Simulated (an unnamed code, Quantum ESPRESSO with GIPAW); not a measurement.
**1H and 133Cs NMR of CsH, calculated**

Wanted: NMR shieldings for each site of CsH.

Main program and level: Quantum ESPRESSO with GIPAW 8.0dev (patched build); DFT, PBE, plane-wave PAW (pslibrary 1.0.0 recipes), scalar-relativistic, GIPAW; a patched development version of the program.

### 1. The structure

It takes space group Fm-3m (No. 225, cubic). Conventional cell: a = 6.376 Å, b = 6.376 Å, c = 6.376 Å, α = 90.00°, β = 90.00°, γ = 90.00°. Nearest to Cs lie 6 H at 3.19 Å. Nearest to H lie 6 Cs at 3.19 Å. Farther neighbours are not listed.

Structure file:

```cif
data_structure
_symmetry_space_group_name_H-M 'Fm-3m'
_symmetry_Int_Tables_number 225
_cell_length_a 6.3760
_cell_length_b 6.3760
_cell_length_c 6.3760
_cell_angle_alpha 90.000
_cell_angle_beta 90.000
_cell_angle_gamma 90.000
_cell_volume 259.21
loop_
_atom_site_label
_atom_site_type_symbol
_atom_site_symmetry_multiplicity
_atom_site_Wyckoff_symbol
_atom_site_fract_x
_atom_site_fract_y
_atom_site_fract_z
_atom_site_occupancy
Cs1 Cs 4 a 0.00000 0.00000 0.00000 1
H1 H 4 b 0.50000 0.00000 0.00000 1
```

The cell is an entry of the Crystallography Open Database; it need not be the form that is stable at ambient conditions.

A relaxation of the hydrogen atoms beforehand (unnamed code) moved none by more than 0.003 Å.

### 2. Self-consistent run

GIPAW is a response on top of the ground state, so the wavefunctions come first. Their errors pass straight into the induced current, hence the tight threshold. No empty states are asked for: the response is solved without them. The D3 switch adds an energy alone and leaves the states untouched. The mesh has a spacing of 0.29 Å⁻¹ at most. The PAW files were made with ld1.x from the pslibrary 1.0.0 recipes, with GIPAW reconstruction switched on.

Input file scf.in:

```
&control
  calculation = 'scf'
  prefix = 'x'
  outdir = './tmp/'
  pseudo_dir = './'
/
&system
  ibrav = 0
  nat = 2
  ntyp = 2
  ecutwfc = 55
  ecutrho = 330
  nbnd = 5
  vdw_corr = 'grimme-d3'
  dftd3_version = 4
/
&electrons
  conv_thr = 1.0d-10
  mixing_beta = 0.7
  electron_maxstep = 100
/
ATOMIC_SPECIES
  Cs 132.905 Cs.pbe-spn-kjpaw_psl.1.0.0-gipaw.UPF
  H 1.008 H.pbe-kjpaw_psl.1.0.0-gipaw.UPF
CELL_PARAMETERS angstrom
  0.00000000 3.18800000 3.18800000
  3.18800000 0.00000000 3.18800000
  3.18800000 3.18800000 0.00000000
ATOMIC_POSITIONS crystal
  Cs 0.00000000 0.00000000 0.00000000
  H 0.50000000 0.50000000 0.50000000
K_POINTS automatic
  6 6 6 0 0 0
```

On the command line:

```
mpirun -np 2 pw.x -nk 2 -in scf.in > scf.out
```

The program printed:

```text
[...]
as large as its charge; the limit is 4.5
     Functions over the limit replaced by smooth ones with the moment of the charge, as mend_augmentation asks: 3
     This moves results (see INPUT_PW). Waves and levels in the save fit builds from 8.0dev_s219 on
     using ibrav=0 with symmetry is DISCOURAGED, use correct ibrav instead

     bravais-lattice index     =            0
     lattice parameter (alat)  =       8.5199  a.u.
     unit-cell volume          =     437.3021 (a.u.)^3
     number of atoms/cell      =            2
     number of atomic types    =            2
     number of electrons       =        10.00
     number of Kohn-Sham states=            5
     kinetic-energy cutoff     =      55.0000  Ry
     charge density cutoff     =     330.0000  Ry
     scf convergence threshold =      1.0E-10
     mixing beta               =       0.7000
     number of iterations used =            8  plain     mixing
     Exchange-correlation= SLA-PW-PBX-PBC
                           (   1   4   3   4   0   0   0)
[...]
Cs                9.00   132.90500     Cs( 1.00)
     H                 1.00     1.00800     H ( 1.00)

     48 Sym. Ops., with inversion, found
[...]
DFT-D3 Dispersion Correction (3-body terms):
       Reference C6 values for interpolation:

         atom   Coordination number   C6
         H          0.912             6.05
         H          0.000            15.18
         Cs         0.000         18661.46
         Cs         0.991          1298.18

       Values used:

         atom   Coordination number  R0_AB[au]  C6      C8
         Cs        15.959            4.778   1298.18 473131.84
         H          3.207            2.062      6.05     73.18

         Molecular C6 ( Ry / a.u.^6 ) =      1473.46

     number of k points=    16
[...]
Dense  grid:    44375 G-vectors     FFT dimensions: (  50,  50,  50)

     Smooth grid:    24045 G-vectors     FFT dimensions: (  45,  45,  45)

     Initial potential from superposition of free atoms

     starting charge       9.9593, renormalised to      10.0000
     Starting wfcs are    6 randomized atomic wfcs

     Self-consistent Calculation

     iteration #  1     ecut=    55.00 Ry     beta= 0.70
     Davidson diagonalization with overlap
     ethr =  1.00E-02,  avg # of iterations =  1.1

     total energy              =    -416.86917396 Ry
     estimated scf accuracy    <       0.21763694 Ry

     iteration #  2     ecut=    55.00 Ry     beta= 0.70
     Davidson diagonalization with overlap
     ethr =  2.18E-03,  avg # of iterations =  4.5

     total energy              =    -416.94979345 Ry
     estimated scf accuracy    <       0.03111079 Ry

     iteration #  3     ecut=    55.00 Ry     beta= 0.70
     Davidson diagonalization with overlap
     ethr =  3.11E-04,  avg # of iterations =  3.2

     total energy              =    -416.95607711 Ry
     estimated scf accuracy    <       0.00125725 Ry

[...]
total energy              =    -416.95878889 Ry
[...]
iteration # 34     ecut=    55.00 Ry     beta= 0.70
     Davidson diagonalization with overlap
     ethr =  2.37E-12,  avg # of iterations =  4.8

     total energy              =    -416.95878889 Ry
     estimated scf accuracy    <          3.0E-10 Ry

     iteration # 35     ecut=    55.00 Ry     beta= 0.70
     Davidson diagonalization with overlap
     ethr =  2.37E-12,  avg # of iterations =  1.4

     End of self-consistent calculation
     [one-electron energies left out]

!    total energy              =    -416.95878889 Ry
     total all-electron energy =    -15575.127202 Ry
     estimated scf accuracy    <          5.3E-11 Ry

     The total energy is the sum of the following terms:
     one-electron contribution =      -5.80160349 Ry
     hartree contribution      =       6.44513434 Ry
     xc contribution           =     -21.85540014 Ry
     ewald contribution        =     -32.83072202 Ry
     DFT-D3 Dispersion         =      -0.01554048 Ry
     one-center paw contrib.   =    -362.90065710 Ry

     convergence has been achieved in  35 iterations
[...]
JOB DONE.
```

The job ended after 69 s (2 MPI ranks of Intel Xeon 6975P-C (Granite Rapids), shared host; peak memory 0.58 GiB; 2.3 min of CPU time).

It converged in 35 cycles to an estimated accuracy of 5e-11 Ry, on 16 irreducible k-points.

### 3. Magnetic response

A uniform field breaks periodicity, so gipaw.x applies it as a wave of small q and takes the limit. It solves for the first-order states, builds the induced current and gets the field at each nucleus by Biot–Savart; the PAW spheres add what the smooth waves miss near the nuclei. pawproj makes the reconstruction use the PAW data sets' own projectors.

Input file nmr.in:

```
&inputgipaw
  job = 'nmr'
  prefix = 'x'
  tmp_dir = './tmp/'
  restart_mode = 'from_scratch'
  verbosity = 'low'
  q_gipaw = 0.01
  spline_ps = .true.
  conv_threshold = 1.0d-14
  use_nmr_macroscopic_shape = .true.
  pawproj(1) = .true.
  pawproj(2) = .true.
/
```

On the command line:

```
mpirun -np 2 gipaw.x -nk 2 -in nmr.in > nmr.out
```

The program printed:

```text
[banner, memory and clock lines left out]
[a note of our patched build left out]

     Parallelizing q-star over 1 images

     IMPORTANT: XC functional enforced from input :
     Exchange-correlation= PBE
                           (   1   4   3   4   0   0   0)
     Any further DFT definition will be discarded
     Please, verify this is what you really want

     In Cs.pbe-spn-kjpaw_psl.1.0.0-gipaw.UPF the largest augmentation function (projectors 5 and 6, L = 3) is 22.7 times
     as large as its charge; the limit is 4.5
     Functions over the limit replaced by smooth ones with the moment of the charge, as in the saved run: 3
[...]
projs nearly linearly dependent: l=0  n1,n2= 2, 3  s=  0.99611871
[...]
projs nearly linearly dependent: l=0  n1,n2= 1, 2  s=  0.99968852
[...]
alpha_pv=     42.8278 eV

     spline_ps is .false., expect some extrapolation errors

     q-space interpolation up to    66.00 Rydberg

     GIPAW job: nmr
     NMR macroscopic correction: yes
             0.6667          0.0000          0.0000
             0.0000          0.6667          0.0000
             0.0000          0.0000          0.6667
[...]
Computing the magnetic susceptibility     isolve=0    ethr=  0.1000E-13
     Starting from scratch
     k-point #    1 of     8      pool #  1    cpu time:       3.5
[...]
cdiaghg: 1 of 9 basis vectors are nearly dependent and left out; further cases are not reported
     cdiaghg: 1 of 9 basis vectors are nearly dependent and left out; further cases are not reported

     End of magnetic susceptibility calculation

     f-sum rule (1st term):
           -12.9123          0.0000         -0.0000
             0.0000        -12.9123         -0.0000
            -0.0000         -0.0000        -12.9123

     f-sum rule (2nd term):
             0.4888          0.0000          0.0000
             0.0000          0.4888          0.0000
             0.0000          0.0000          0.4888

     f-sum rule (should be   -12.4225):
           -12.4235          0.0000         -0.0000
             0.0000        -12.4235         -0.0000
            -0.0000         -0.0000        -12.4235

[... susceptibilities left out ...]
     Contributions to the NMR chemical shifts: -------------------------------

     Macroscopic shape contribution in ppm:                    6.28
             6.2817         -0.0000         -0.0000
            -0.0000          6.2817         -0.0000
            -0.0000         -0.0000          6.2817

     Core contribution in ppm:

     Atom  1  Cs  pos: (  0.000000  0.000000  0.000000)  core sigma:        5984.74
     Atom  2  H   pos: (  0.707107  0.707107  0.707107)  core sigma:           0.00

     Bare contribution in ppm:

     Atom  1  Cs  pos: (  0.000000  0.000000  0.000000)  bare sigma:         107.07
[...]
Atom  2  H   pos: (  0.707107  0.707107  0.707107)  bare sigma:          17.80
[...]
Diamagnetic contribution in ppm:

     Atom  1  Cs  pos: (  0.000000  0.000000  0.000000)  dia sigma:         -36.78
[...]
Atom  2  H   pos: (  0.707107  0.707107  0.707107)  dia sigma:           0.89
[...]
Paramagnetic contribution in ppm:

     Atom  1  Cs  pos: (  0.000000  0.000000  0.000000)  para sigma:       -2869.53
[...]
Atom  2  H   pos: (  0.707107  0.707107  0.707107)  para sigma:           0.00
[...]
Paramagnetic US occ-occ contribution in ppm:

     Atom  1  Cs  pos: (  0.000000  0.000000  0.000000)  para_oo sigma:          -0.39
[...]
Atom  2  H   pos: (  0.707107  0.707107  0.707107)  para_oo sigma:           0.00
[...]
Paramagnetic US L_R Q_R contribution in ppm:

     Atom  1  Cs  pos: (  0.000000  0.000000  0.000000)  para_lq sigma:        2164.48
[...]
Atom  2  H   pos: (  0.707107  0.707107  0.707107)  para_lq sigma:           0.00
[...]
Total NMR chemical shifts in ppm: ---------------------------------------
     (adopting the Simpson convention for anisotropy and asymmetry)-----------

     Atom  1  Cs  pos: (  0.000000  0.000000  0.000000)  Total sigma:        5355.87
          5355.8708         -0.0000         -0.0000
            -0.0000       5355.8708         -0.0000
            -0.0000         -0.0000       5355.8708

     Cs      1    anisotropy:     -0.00    eta:    0.0000
[...]
Atom  2  H   pos: (  0.707107  0.707107  0.707107)  Total sigma:          24.98
            24.9810         -0.0000         -0.0000
            -0.0000         24.9810         -0.0000
            -0.0000         -0.0000         24.9810

     H       2    anisotropy:      0.00    eta:    0.0000
[...]
```

Run time: 64 s. Hardware: 2 MPI ranks; peak memory 0.54 GiB; 2.1 min of CPU time.

The f-sum rule is met to 0.0010 of 12.4 (0.008 %). Converged shieldings require that this miss be small, but a small miss does not prove them. This build smooths some augmentation functions of the files as it reads them, which, it says, moves results; by how much was not measured here.

From the symmetric part of each tensor, with principal values σ11 ≤ σ22 ≤ σ33: σ_iso is their mean, the span is σ33 − σ11 and the skew 3(σ_iso − σ22)/span. (gipaw.x prints an anisotropy in another convention.)

```tsv
site	atom no.	atoms in cell	σ_iso (ppm)	span (ppm)	skew
Cs	1	1	5350	0	-
H	2	1	18.70	0.00	-
```

The printed totals hold a macroscopic shape term of 6.3 ppm, which is taken off the shieldings here and below (some reference lines add a sphere's term back, as they say). It is the term of a spherical sample, from the valence susceptibility, a rough estimate, since the susceptibility converges slowly and lacks part of the PAW terms. Differences within the crystal don't depend on it, but shieldings of different compounds can't be compared to better than a few ppm without it.

Cs and H sit on cubic site symmetry, where the tensor must be isotropic.

How the isotropic values are made up (ppm). The core part is that of the free atom's core; bare is the current of the smooth valence states; the last two are what the PAW spheres add to the diamagnetic and the paramagnetic current:

```tsv
site	core	bare	reconstruction, dia	reconstruction, para
Cs	5984.7	107.1	-36.8	-705.4
H	0.0	17.8	0.9	0.0
```

The quadrupolar nuclei (2H and 133Cs) sit on sites where the field gradient vanishes by symmetry, so they have no quadrupolar coupling.

### 4. Sites, surroundings and shifts

Covalently bonded atoms count as neighbours within 1.18 times the sum of their radii. Otherwise a cation's neighbours lie within 1.2 times its shortest bond (1.3 for large cations, each anion's radius taken off where they differ), and an anion's are the cations that count it.

```tsv
site	atom no.	atoms in cell	surroundings	bonds (Å)	σ_iso (ppm)
Cs	1	1	CsH6	3.188	5350
H	2	1	bound to Cs6	3.188	18.70
```

### 5. Cost against result

Each row names what was changed: another mesh tests the sampling of the zone; another cutoff tests the basis.

Changes of σ_iso (ppm) against the run above (PBE, cutoffs 55 and 330 Ry, mesh 6×6×6, 4.4 min). Times are CPU times of pw.x and gipaw.x together, on 2 MPI ranks of Intel Xeon 6975P-C (Granite Rapids), shared host; on a shared host they are rough. A run is marked as doubtful where the f-sum miss passes 0.015 electrons, or that much for each three atoms in larger cells (with Tl, Pb, Hg, Bi or Sn a third of that, or a mesh spacing over 0.26 Å⁻¹), or where the susceptibility is unphysically large.

```tsv
run	CPU time	f-sum miss	Cs	H
mesh 3×3×3 (marked)	2 min	0.14	+257.7	-0.65
cutoffs 35 and 260 Ry (coarse on purpose)	1.7 min	3.0e-4	+0.0	-0.18
```

The largest move is +257.7 ppm, on Cs, from mesh 3×3×3.

### 6. What came out

```
1H shielding without shape term    : 18.70 ppm
133Cs shielding without shape term : 5350 ppm
```

1H has one site (bound to Cs6), with isotropic shielding 18.70 ppm (shape term left out). A shift needs a reference, δ = σ_ref − σ, fixed on measured compounds; for 1H of this kind at this level too few were at hand, or they scattered too widely about a line, so none is given. A finer mesh and a higher cutoff were not carried through on these files. The cheaper run with cutoffs 35 and 260 Ry takes about 40 % of the time and is off by 0.18 ppm on H. Spin-orbit coupling is missing, which matters for Cs. The scalar-relativistic files are used with non-relativistic response operators, which weighs most on the heavy atoms' own shieldings. Hydrogen's values are less sure: the bulk susceptibility matters on its narrow scale, and it is treated as a fixed classical nucleus at 0 K. This build of gipaw.x prints that it is not audited and that its numbers are no references by themselves. It also reports spline_ps as false although the input sets it; why was not traced. 2 further runs of this session failed or came with warnings and are not shown (2 stopped by an error).

[Banner, clock, file and message-heading lines were taken out of the pw.x and gipaw.x logs.]

[Logs are printed without paths, hosts, clocks, repeated set-up lines and the standing remarks that a program may print on its own settings, such as how far it seeks lower states.]

[Hosts, paths, dates, database ids (printed as entryN), source tags and the programs' standing remarks are cut or masked in the printed files.]

[Where no reference line passes its bar on scatter, no shift is given, so a measured shift of this compound may stand uncompared.]
